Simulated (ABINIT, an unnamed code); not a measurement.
CaS (Oldhamite), treated twice.

The database entry behind the starting cell differs from later determinations by our own check (0.1 to 0.3 % short, probably kX units), so it need not match the best structure at ambient conditions.

It takes space group Fm-3m (No. 225, cubic). Conventional cell: a = 5.686 Å, b = 5.686 Å, c = 5.686 Å, α = 90.00°, β = 90.00°, γ = 90.00°. Nearest to Ca lie 6 S at 2.84 Å. Nearest to S lie 6 Ca at 2.84 Å. Farther neighbours and most contacts between anions are not listed.

```
Ca S
1.0
     0.00000    2.84300    2.84300
     2.84300    0.00000    2.84300
     2.84300    2.84300    0.00000
Ca S
1 1
Direct
  0.00000 0.00000 0.00000
  0.50000 0.50000 0.50000
```

The cell and positions come from the Crystallography Open Database and are kept as given unless a step says otherwise.

The first (ABINIT, G0W0 on LDA, norm-conserving files, 4×4×4 mesh, 50 bands, screening to 114.3 eV, Godby-Needs plasmon pole) moved the gap on the mesh from 2.14 eV to 4.15 eV.

Question: What gap does the second give (ABINIT, G0W0 on LDA, norm-conserving files, 4×4×4 mesh, 112 bands, screening to 176.9 eV, Godby-Needs plasmon pole)?

4.23 eV, that is +0.09 eV from the first. More bands and a higher cutoff deepen the correlation part, unequally for the two edges.

In the G0W0 run levels were corrected at 2 k points alone, so a gap called «on the mesh» is the least over those, and an edge elsewhere would be missed.

The 4×4×4 mesh is coarse for this cell, which bears on the long-range parts of exchange and screening.

Wall times in the study that this comes from, which may hold more runs than are used here (ABINIT, LDA, CaS, 2 atoms, cutoff 30 Ha), all on 1 thread of Arm Neoverse V2, shared host:

| run | k-mesh | bands | screening cutoff | frequencies | wall time |
| --- | --- | --- | --- | --- | --- |
| SCF | 6×6×6 | – | – | – | 12 s |
| states at fixed density | 4×4×4 | 122 | – | – | 47 s |
| screening | 4×4×4 | 50 | 4.2 Ha | plasmon pole | 13 s |
| G0W0 self-energy | 4×4×4 | 50 | 4.2 Ha | plasmon pole | 6.3 s |
| screening | 4×4×4 | 112 | 6.5 Ha | plasmon pole | 48 s |
| G0W0 self-energy | 4×4×4 | 112 | 6.5 Ha | plasmon pole | 33 s |

Each time is that of one step. Some steps read the files of earlier runs, which need not all be listed here.

[Paths, hosts, dates, memory and timing lines, banners, echoed tables and standing remarks are left out of the program output.]

[Logs are printed without paths, hosts, clocks, repeated set-up lines and the standing remarks that a program may print on its own settings, such as how far it seeks lower states.]

[Runs of the session that timed out or met a known fault of the program may be left out.]

[Hosts, paths, dates, database ids (printed as entryN), source tags and the programs' standing remarks are cut or masked in the printed files.]

[G0W0 gaps are taken among the corrected bands and points alone; a level outside them can change the order at an edge.]

[Where the unnamed code stands beside ABINIT at settings called matched, ABINIT's density can come from a denser mesh and the files from another edition; pairs whose starting gaps differed by over 0.03 eV were left out, so agreement reads better than it is.]
